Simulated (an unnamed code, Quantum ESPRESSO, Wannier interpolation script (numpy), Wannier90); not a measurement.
# MnAs: anomalous Hall and Nernst conductivities from Wannier functions, part 2 of 3

How large a transverse current does the Berry curvature of MnAs drive, and how does it follow the filling?

Quantum ESPRESSO and Wannier90; PBE, plane waves, spinors with spin–orbit coupling; Wannier interpolation.

So far. Step 2 (SCF on spinors): The run ends ferromagnetic, in the typed pattern.

The database entry behind the starting cell differs from later determinations by our own check (0.1 to 0.3 % short, probably kX units), so it need not match the best structure at ambient conditions.

## 7. Check of the interpolation

Level of this step: PBE plane-wave DFT on spinors with spin-orbit coupling, PseudoDojo norm-conserving fully relativistic potentials; Wannier interpolation (Wannier90).

Before any sum the model is held against the path.

The input, w.win:

```
(the same file with)
geninterp = true
```

Started as:

```sh
$ OMP_NUM_THREADS=1 postw90.x w > geninterp.out
```

The log of the run:

```text
[excerpt: banners, tables of k-points and intermediate centres left out]
                                    SYSTEM
                                    ------
                              Lattice Vectors (Ang)
                    a_1     3.710000   0.000000   0.000000
                    a_2    -1.855000   3.212954   0.000000
                    a_3     0.000000   0.000000   5.691000
                   Unit Cell Volume:      67.83706  (Ang^3)
                        Reciprocal-Space Vectors (Ang^-1)
                    b_1     1.693581   0.977789  -0.000000
                    b_2     0.000000   1.955579   0.000000
                    b_3     0.000000  -0.000000   1.104056
 *----------------------------------------------------------------------------*
 |   Site       Fractional Coordinate          Cartesian Coordinate (Ang)     |
 +----------------------------------------------------------------------------+
 | mn   1   0.00000   0.00000   0.00000   |    0.00000   0.00000   0.00000    |
 | mn   2   0.00000   0.00000   0.50000   |    0.00000   0.00000   2.84550    |
 | as   1   0.33333   0.66667   0.25000   |   -0.00000   2.14197   1.42275    |
 | as   2   0.66667   0.33333   0.75000   |    1.85500   1.07098   4.26825    |
 *----------------------------------------------------------------------------*
 *-------------------------------- POSTW90 -----------------------------------*
 |  Number of Wannier Functions               :                52             |
 |  Number of electrons per state             :                 1             |
 |  Scissor shift applied to conduction bands :             0.000             |
 |  Number of valence bands                   :       not defined             |
 |  Fermi energy (eV)                         :             0.000             |
[... cut ...]
 *----------------------------------------------------------------------------*
 *----------------------------------------------------------------------------*
 *------------------------Generic Band Interpolation--------------------------*
 |  Compute Properties at given k-points      :                 T             |
 |  Calculate band gradients                  :                 F             |
 |  Write data into a single file             :                 T             |
 *----------------------------------------------------------------------------*
 *---------------------------------- K-MESH ----------------------------------*
 +----------------------------------------------------------------------------+
 |                    Distance to Nearest-Neighbour Shells                    |
 |                    ------------------------------------                    |
 |          Shell             Distance (Ang^-1)          Multiplicity         |
 |          -----             -----------------          ------------         |
 +----------------------------------------------------------------------------+
 | The b-vectors are chosen automatically                                     |
 | The following shells are used:                       1,  2                 |
 +----------------------------------------------------------------------------+
 |                        Shell   # Nearest-Neighbours                        |
 |                        -----   --------------------                        |
 |                          1               2                                 |
 |                          2               6                                 |
 +----------------------------------------------------------------------------+
 | Completeness relation is fully satisfied [Eq. (B1), PRB 56, 12847 (1997)]  |
 +----------------------------------------------------------------------------+
 |                  b_k Vectors (Ang^-1) and Weights (Ang^2)                  |
 |                  ----------------------------------------                  |
 |            No.         b_k(x)      b_k(y)      b_k(z)        w_b           |
 |            ---        --------------------------------     --------        |
 +----------------------------------------------------------------------------+
 |                           b_k Directions (Ang^-1)                          |
 |                           -----------------------                          |
 |            No.           x           y           z                         |
 |            ---        --------------------------------                     |
 +----------------------------------------------------------------------------+
 Reading restart information from file w.chk :
 written on   at 00:14:15 ... done
 *---------------------------------------------------------------------------*
 |                      Generic Band Interpolation routines                  |
 *---------------------------------------------------------------------------*
 |                                All done.                                  |
 *---------------------------------------------------------------------------*
 *===========================================================================*
 *===========================================================================*
 All done: postw90 exiting
```

Wannier model against the run's bands. The electronic bands at the labelled points (eV, zero at the Fermi level; # counts the bands kept):

| point | #17 | #18 | #19 | #20 | #21 | #22 | #23 | #24 |
| --- | --- | --- | --- | --- | --- | --- | --- | --- |
| Γ | -0.07 | 0.04 | 0.10 | 0.29 | 0.35 | 0.58 | 0.64 | 1.31 |
| halfway | -1.47 | -0.96 | -0.83 | -0.62 | 0.38 | 0.40 | 0.80 | 1.14 |
| M | -2.10 | -2.06 | -1.79 | -1.29 | -0.72 | 0.73 | 0.81 | 0.85 |
| halfway | -2.14 | -1.81 | -1.75 | -0.32 | -0.23 | 0.65 | 0.81 | 0.86 |
| K | -2.20 | -1.81 | -0.64 | -0.62 | 0.02 | 0.03 | 0.04 | 0.71 |
| halfway | -1.80 | -1.16 | -0.87 | -0.61 | 0.52 | 0.95 | 1.13 | 1.19 |
| Γ | -0.07 | 0.04 | 0.10 | 0.29 | 0.35 | 0.58 | 0.64 | 1.31 |
| halfway | -0.94 | 0.08 | 0.08 | 0.15 | 0.47 | 0.90 | 0.90 | 0.96 |
| A | -1.14 | -1.14 | 0.48 | 0.48 | 0.48 | 0.48 | 0.78 | 0.78 |
| halfway | -0.93 | -0.93 | 0.03 | 0.03 | 0.24 | 0.24 | 0.62 | 0.62 |
| L | -2.08 | -2.08 | -0.04 | -0.04 | 0.36 | 0.36 | 1.03 | 1.03 |

The same for DFT:

| point | #17 | #18 | #19 | #20 | #21 | #22 | #23 | #24 |
| --- | --- | --- | --- | --- | --- | --- | --- | --- |
| Γ | -0.07 | 0.04 | 0.10 | 0.29 | 0.35 | 0.58 | 0.64 | 1.31 |
| M | -2.10 | -2.06 | -1.79 | -1.29 | -0.72 | 0.73 | 0.81 | 0.85 |
| K | -2.20 | -1.82 | -0.59 | -0.56 | 0.03 | 0.13 | 0.14 | 0.72 |
| Γ | -0.07 | 0.04 | 0.10 | 0.29 | 0.35 | 0.58 | 0.64 | 1.31 |
| A | -1.14 | -1.14 | 0.48 | 0.48 | 0.48 | 0.48 | 0.77 | 0.77 |
| L | -2.08 | -2.08 | -0.03 | -0.03 | 0.37 | 0.37 | 1.03 | 1.03 |

Read from the output:

| Property | Result |
| --- | --- |
| miss along the path near the Fermi energy, r.m.s. | 0.0148 eV |
| miss along the path near the Fermi energy, largest | 0.099 eV |

## 8. Hall conductivity by postw90

postw90 sums the same curvature point by point at zero temperature, here on a coarse mesh as a check of size and sign.

The input, w.win:

```
(the same file with)
berry = true
berry_task = ahc
berry_kmesh = 16 16 12
fermi_energy_min = 12.5370
fermi_energy_max = 14.5370
fermi_energy_step = 0.1
```

Started as:

```sh
$ OMP_NUM_THREADS=1 mpirun -n 4 postw90.x w > ahc.out
```

The log of the run:

```text
[excerpt: banners, tables of k-points and intermediate centres left out]
                                    SYSTEM
                                    ------
                              Lattice Vectors (Ang)
                    a_1     3.710000   0.000000   0.000000
                    a_2    -1.855000   3.212954   0.000000
                    a_3     0.000000   0.000000   5.691000
                   Unit Cell Volume:      67.83706  (Ang^3)
                        Reciprocal-Space Vectors (Ang^-1)
                    b_1     1.693581   0.977789  -0.000000
                    b_2     0.000000   1.955579   0.000000
                    b_3     0.000000  -0.000000   1.104056
 *----------------------------------------------------------------------------*
 |   Site       Fractional Coordinate          Cartesian Coordinate (Ang)     |
 +----------------------------------------------------------------------------+
 | mn   1   0.00000   0.00000   0.00000   |    0.00000   0.00000   0.00000    |
 | mn   2   0.00000   0.00000   0.50000   |    0.00000   0.00000   2.84550    |
 | as   1   0.33333   0.66667   0.25000   |   -0.00000   2.14197   1.42275    |
 | as   2   0.66667   0.33333   0.75000   |    1.85500   1.07098   4.26825    |
 *----------------------------------------------------------------------------*
 *-------------------------------- POSTW90 -----------------------------------*
 |  Number of Wannier Functions               :                52             |
 |  Number of electrons per state             :                 1             |
 |  Scissor shift applied to conduction bands :             0.000             |
 |  Number of valence bands                   :       not defined             |
 |  Fermi energy     :      21 steps from   12.537 to   14.537 eV             |
[... cut ...]
 ==========    -0.0968     0.0372  -649.1831
 Fermi energy (ev):   13.5370
  Points triggering refinement:   14( 0.46%)
 AHC (S/cm)       x          y          z
 ==========     1.2124     1.5498 -1282.9564
 Fermi energy (ev):   13.6370
  Points triggering refinement:   18( 0.59%)
 AHC (S/cm)       x          y          z
 ==========     0.3616    -0.3953  -334.4769
 Fermi energy (ev):   13.7370
  Points triggering refinement:   41( 1.33%)
 AHC (S/cm)       x          y          z
 ==========    -1.0796    -0.0109 -1513.5524
 Fermi energy (ev):   13.8370
  Points triggering refinement:    8( 0.26%)
 AHC (S/cm)       x          y          z
 ==========     0.0143    -3.0616   -27.2460
 Fermi energy (ev):   13.9370
  Points triggering refinement:   12( 0.39%)
 AHC (S/cm)       x          y          z
 ==========     0.0553    -0.1774  -608.1137
 Fermi energy (ev):   14.0370
  Points triggering refinement:    4( 0.13%)
 AHC (S/cm)       x          y          z
 ==========     0.1993    -0.4060  -320.0443
 Fermi energy (ev):   14.1370
  Points triggering refinement:    8( 0.26%)
 AHC (S/cm)       x          y          z
 ==========     0.3654    -0.5294  -164.0271
 Fermi energy (ev):   14.2370
  Points triggering refinement:   56( 1.82%)
 AHC (S/cm)       x          y          z
 ==========     0.0501    -0.0569  2774.8835
 Fermi energy (ev):   14.3370
  Points triggering refinement:   20( 0.65%)
 AHC (S/cm)       x          y          z
 ==========     0.0016    -0.0946  3084.9159
 Fermi energy (ev):   14.4370
  Points triggering refinement:   61( 1.99%)
 AHC (S/cm)       x          y          z
 ==========    -0.0191    -0.0029 -2467.5630
 Fermi energy (ev):   14.5370
  Points triggering refinement:  110( 3.58%)
 AHC (S/cm)       x          y          z
 ==========     0.2480     0.2058 -2466.6261
 *===========================================================================*
 *===========================================================================*
 All done: postw90 exiting
```

T = 0 K, mesh [16, 16, 12]. The anomalous Hall conductivity, xy by shift of the Fermi energy, zero at the Fermi energy typed for the model:

```
shift of the Fermi energy (eV)  anomalous Hall conductivity, xy (S/cm)
                        -1.000                                    -465
                        -0.900                                    -278
                        -0.800                                    -410
                        -0.700                                    -285
                        -0.600                                    -188
                        -0.500                                    -237
                        -0.400                                    -234
                        -0.300                                    -499
                        -0.200                                    -329
                        -0.100                                    -649
                         0.000                                   -1283
                         0.100                                    -334
                         0.200                                   -1514
                         0.300                                   -27.2
                         0.400                                    -608
                         0.500                                    -320
                         0.600                                    -164
                         0.700                                    2775
                         0.800                                    3085
                         0.900                                   -2468
                         1.000                                   -2467
```

The scan is centred on the Fermi energy typed for the model. At zero temperature and on this coarse mesh it is a rough check: at zero shift it gives (1, 2, -1283) S/cm, and the dense sum at 300 K, made further on, gives (0, 0, -658) at a Fermi energy moved by -19 meV. The two lie far apart, so the check confirms nothing.

[end of part 2 of 3]

[Logs and program files are shortened in this print: banners, set-up blocks, solver, clock and traceback lines can be left out without a mark of their own.]

[Logs are printed without paths, hosts, clocks, repeated set-up lines and the standing remarks that a program may print on its own settings, such as how far it seeks lower states.]

[Hosts, paths, dates, database ids (printed as entryN), source tags and the programs' standing remarks are cut or masked in the printed files.]

[Where a cell is said to come from a database of computed structures, the database is the Materials Project.]

[Lattice constants of own cells that a recipe calls measured were typed without a cited source.]

[This study's Quantum ESPRESSO runs used version 7.5.]
